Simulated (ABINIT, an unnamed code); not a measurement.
MgS (F-43m), treated twice.

```xyz
2
Lattice="0.0000 2.8331 2.8331 2.8331 0.0000 2.8331 2.8331 2.8331 0.0000" Properties=species:S:1:pos:R:3 pbc="T T T"
Mg    0.0000    0.0000    0.0000
S     4.2497    4.2497    4.2497
```

The cell and positions are those that the Materials Project relaxed with its own functionals (PBE, PBE+U or r2SCAN), kept fixed. This is not the form that MgS usually takes at ambient conditions.

The first (ABINIT, G0W0 on LDA, norm-conserving files, 4×4×4 mesh, 38 bands, screening to 114.3 eV, Godby-Needs plasmon pole) moved the gap on the mesh from 3.17 eV to 4.93 eV.

Question: What gap does the second give (ABINIT, G0W0 on LDA, norm-conserving files, 4×4×4 mesh, 81 bands, screening to 176.9 eV, Godby-Needs plasmon pole)?

5.00 eV, that is +0.08 eV from the first. More bands and a higher cutoff deepen the correlation part, unequally for the two edges.

In the G0W0 run levels were corrected at 1 k point alone, so a gap called «on the mesh» is the least over those, and an edge elsewhere would be missed.

The 4×4×4 mesh is coarse for this cell, which bears on the long-range parts of exchange and screening.

Measured cost of this study's runs, whether or not they are used above (ABINIT, LDA, MgS, 2 atoms, cutoff 38 Ha), all on 1 thread of Arm Neoverse V1, shared host:

| run | k-mesh | bands | screening cutoff | frequencies | wall time |
| --- | --- | --- | --- | --- | --- |
| SCF | 6×6×6 | – | – | – | 23 s |
| states at fixed density | 4×4×4 | 89 | – | – | 55 s |
| screening | 4×4×4 | 38 | 4.2 Ha | plasmon pole | 16 s |
| G0W0 self-energy | 4×4×4 | 38 | 4.2 Ha | plasmon pole | 4.7 s |
| screening | 4×4×4 | 81 | 6.5 Ha | plasmon pole | 59 s |
| G0W0 self-energy | 4×4×4 | 81 | 6.5 Ha | plasmon pole | 18 s |

Each time is that of one step. Some steps read the files of earlier runs, which need not all be listed here.

[Paths, hosts, dates, memory and timing lines, banners, echoed tables and standing remarks are left out of the program output.]

[Logs are printed without paths, hosts, clocks, repeated set-up lines and the standing remarks that a program may print on its own settings, such as how far it seeks lower states.]

[Runs of the session that timed out or met a known fault of the program may be left out.]

[Hosts, paths, dates, database ids (printed as entryN), source tags and the programs' standing remarks are cut or masked in the printed files.]

[G0W0 gaps are taken among the corrected bands and points alone; a level outside them can change the order at an edge.]

[Where the unnamed code stands beside ABINIT at settings called matched, ABINIT's density can come from a denser mesh and the files from another edition; pairs whose starting gaps differed by over 0.03 eV were left out, so agreement reads better than it is.]
